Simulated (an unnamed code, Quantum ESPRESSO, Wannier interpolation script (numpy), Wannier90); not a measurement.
# Ge2Mo in the unnamed code and in Quantum ESPRESSO with Wannier90, part 2 of 2

The same cell of Ge2Mo goes through two programs. Which numbers are robust?

unnamed code, and Quantum ESPRESSO with Wannier90; PBEsol, plane waves, spinors with spin–orbit coupling; Wannier interpolation.

So far. Step 4 (Sums over the zone): On the meshes from coarse to fine the spin Hall component z:xy at 100 K reads -108, -112 and -112 (hbar/e) S/cm. The last step changes it by under 1 %, so at the Fermi energy the sum has settled for this model. Step 5 (Self-consistent run, Quantum ESPRESSO): The run, held to time reversal, converged; its Fermi energy lies at 17.95 eV on this program's zero.

### 9. Berry-phase sums

Level of this step: Wannier interpolation of PBEsol plane-wave DFT on spinors with spin-orbit coupling, PseudoDojo norm-conserving fully relativistic potentials; rigid bands, intrinsic parts (Wannier interpolation script (numpy)).

The same sums are made on Wannier90's model.

A script takes Wannier90's subspace and gauge as they are, with no iterations of its own, and reads the exact spin matrices. Pairs of states closer than 0.02 eV are damped in the spin and orbital sums (the key broadening serves the optics alone). Meshes are rounded to multiples of the Wannier mesh, and the results are averaged over the point group, which imposes its zeros and equalities. 

File berry.in:

```
seed = w
model = wannier90
reduce_mesh = true
fermi_energy = 17.94542
temperature = 100
threads = 4
electrons = 14
meshes = 24 24 24  48 48 48  72 72 72
outer_window = 4.24 48.14
frozen_window = 4.24 20.95
broadening = 0.2
```

On the command line:

```console
$ python berry.py berry.in
```

What it wrote:

```text
Wannier interpolation of Berry-phase quantities

 bands 70, functions 34, k-points 216 (6 6 6), neighbours 10
 states in the outer window: 58 to 68; frozen: 16 to 20
 subspace: Omega_I = 34.3316 A^2 [...]; least singular value of the projections 1.38e-01; [...]; share on the trial orbitals 0.9568
 total spread 59.6432 A^2
   n      centre (A)                     spread (A^2)
   1    0.0000    0.0000    5.4128     1.3189
   2    0.0000    0.0000    5.4128     1.3189
   3    0.0000    0.0000    5.2775     1.5069
   4    0.0000    0.0000    5.2775     1.5069
   5    0.0000    0.0000    5.5674     1.5391
   6    0.0000    0.0000    5.5674     1.5391
[...]
sums are averaged over 32 operations of the point group (16 with time reversal)
 Fermi level of the model for 14 electrons at 100 K: 17.9682 eV (+23 meV from the typed one)
 model ready after 10 s

 anomalous Hall conductivity at the Fermi level (S/cm)
   mesh            T = 0: yz          zx          xy    |  T: yz          zx          xy       seconds   points summed
   24   24   24          0.0         0.0         0.0  |         0.0         0.0         0.0       8.1     13824
   48   48   48          0.0         0.0         0.0  |         0.0         0.0         0.0       8.1     12744
   72   72   72          0.0         0.0         0.0  |         0.0         0.0         0.0      20.6     35208
 mesh 24 24 24: spin Hall z:xy x:yz y:zx    -109.7       1.1      -3.1; orbital    1812.9    2159.6    2559.0; Nernst   0.000   0.000   0.000
 mesh 48 48 48: spin Hall z:xy x:yz y:zx    -110.8       0.8      -3.0; orbital    1818.2    2159.5    2553.5; Nernst   0.000   0.000   0.000
 mesh 72 72 72: spin Hall z:xy x:yz y:zx    -112.3       0.8      -3.1; orbital    1819.9    2159.4    2551.7; Nernst   0.000   0.000   0.000
 largest part removed by the averaging on the shifted mesh 24 24 24 (noise of model and mesh): ahc 0, shc 0, ohc 4

 at the Fermi level, T = 100 K: states below 14.000, density of states 0.664 /eV a cell
[...]
plasma energies xx yy zz (eV):    2.327    2.327    2.957
[...]
spin Hall conductivity ((hbar/e) S/cm); rows current, columns field
   x         0.0        0.0        0.0
             0.0        0.0        0.8
             0.0        3.1        0.0
   y         0.0        0.0       -0.8
             0.0        0.0        0.0
            -3.1        0.0        0.0
   z         0.0     -112.3        0.0
           112.3        0.0        0.0
             0.0        0.0        0.0
 orbital (atom-centred) Hall conductivity ((hbar/e) S/cm); rows current, columns field
   x         0.0        0.0        0.0
             0.0        0.0     2159.4
             0.0    -2551.7        0.0
   y         0.0        0.0    -2159.4
             0.0        0.0        0.0
          2551.7        0.0        0.0
   z         0.0     1819.9        0.0
         -1819.9        0.0        0.0
             0.0        0.0        0.0
[...]
done after 47 s
```

Wall time 48 s (4 threads of Arm Neoverse V2, shared host); peak memory 0.82 GiB; 2.8 min of CPU time.

Counting electrons on the dense mesh moves the Fermi energy by +23 meV from the typed one; the mesh and smearing of the self-consistent run and the miss of the model all enter. All sums of the script use the moved value.

The model follows the run's bands within 1.5 eV of the Fermi energy to 5.4 meV r.m.s. and 20 meV at worst, inside the 50 and 400 meV that were set as limits.

On the meshes from coarse to fine the spin Hall component z:xy at 100 K reads -110, -111 and -112 (hbar/e) S/cm. The last step changes it by about 1 %, so at the Fermi energy the sum has settled for this model.

### 10. The two chains compared

Potentials: PAW in the unnamed code, norm-conserving in Quantum ESPRESSO. Cutoffs 420 and 925.2 eV, self-consistent meshes 9×9×9 and 9×9×9, smearing 0.05 and 0.05 eV.

| quantity | unnamed code | Quantum ESPRESSO |
| --- | --- | --- |
| spin Hall conductivity ((hbar/e) S/cm) | -112 | -112 |
| miss along the path near the Fermi energy, r.m.s. (eV) | 0.01120 | 0.0054 |

The runs together, line y:zx. Table of spin Hall conductivity, y:zx by shift of the Fermi energy, zero at the neutral filling; values in (hbar/e) S/cm:

| shift of the Fermi energy (eV) | unnamed code | Quantum ESPRESSO |
| --- | --- | --- |
| -1.50 | -463 | -468 |
| -1.35 | -277 | -287 |
| -1.20 | -184 | -166 |
| -1.05 | -210 | -206 |
| -0.95 | -165 | -164 |
| -0.80 | -116 | -116 |
| -0.65 | -77.5 | -80.1 |
| -0.50 | -38.5 | -36.6 |
| -0.35 | -10.9 | -10.7 |
| -0.20 | -10.6 | -10.7 |
| -0.05 | -6.9 | -5.3 |
| 0.00 | -5.1 | -3.1 |
| 0.05 | 3.1 | 1 |
| 0.20 | 6.6 | 11.7 |
| 0.35 | 14.1 | 23.9 |
| 0.50 | 34.3 | 47.9 |
| 0.65 | 36.8 | 50.7 |
| 0.80 | 9.5 | 38.3 |
| 0.95 | 118 | 132 |
| 1.05 | 169 | 174 |
| 1.20 | 175 | 161 |
| 1.35 | 241 | 197 |
| 1.50 | 417 | 397 |

### 11. A check by hand

The volume an atom is 15.04 Å³, and its cube root, d = 2.47 Å, serves as a length scale. One conductance quantum over that length gives (e²/h)/d = 3.874×10⁻⁵ S / 2.47×10⁻⁸ cm = 1568 S/cm. The computed -112 (ħ/e) × S/cm is -0.07 of that. For a sample with a resistivity of 50 μΩ cm (σ = 2×10⁴ S/cm, a value assumed for the example) the spin Hall angle, θ = (2e/ħ) σ_s/σ, would be 2 × -112/20000 = -1.1 %; authors who leave out the factor 2 quote half of that.

### 12. Outcome

```yaml
spin_hall_conductivity_dft: -112 (hbar/e) S/cm
spin_hall_conductivity_quantum_espresso: -112 (hbar/e) S/cm
```

**Reading.** The spin Hall conductivities, -112 and -112, differ by 0 % of the larger. Over the scan the two curves (y:zx) lie furthest apart at a shift of 1.40 eV (305 against 259), which is 9.9 % of the larger curve's peak. Both models are summed by one script on like meshes, so this tests the states and the Wannier functions, not the sum. The spin operators differ too: projected for the unnamed code, exact for Quantum ESPRESSO. The orbital Hall values in the logs, 1419 and 1820, rest on different operators (the key l_leaves_out is set in one alone) and can't be compared. Only the intrinsic part is computed; wherever there are carriers, scattering adds side-jump and skew parts of either sign. The cell comes from a database of computed structures and need not be a phase that has been made.

[Logs and program files are shortened in this print: banners, set-up blocks, solver, clock and traceback lines can be left out without a mark of their own.]

[Logs are printed without paths, hosts, clocks, repeated set-up lines and the standing remarks that a program may print on its own settings, such as how far it seeks lower states.]

[Hosts, paths, dates, database ids (printed as entryN), source tags and the programs' standing remarks are cut or masked in the printed files.]

[Where a cell is said to come from a database of computed structures, the database is the Materials Project.]

[Lattice constants of own cells that a recipe calls measured were typed without a cited source.]

[This study's Quantum ESPRESSO runs used version 7.5.]
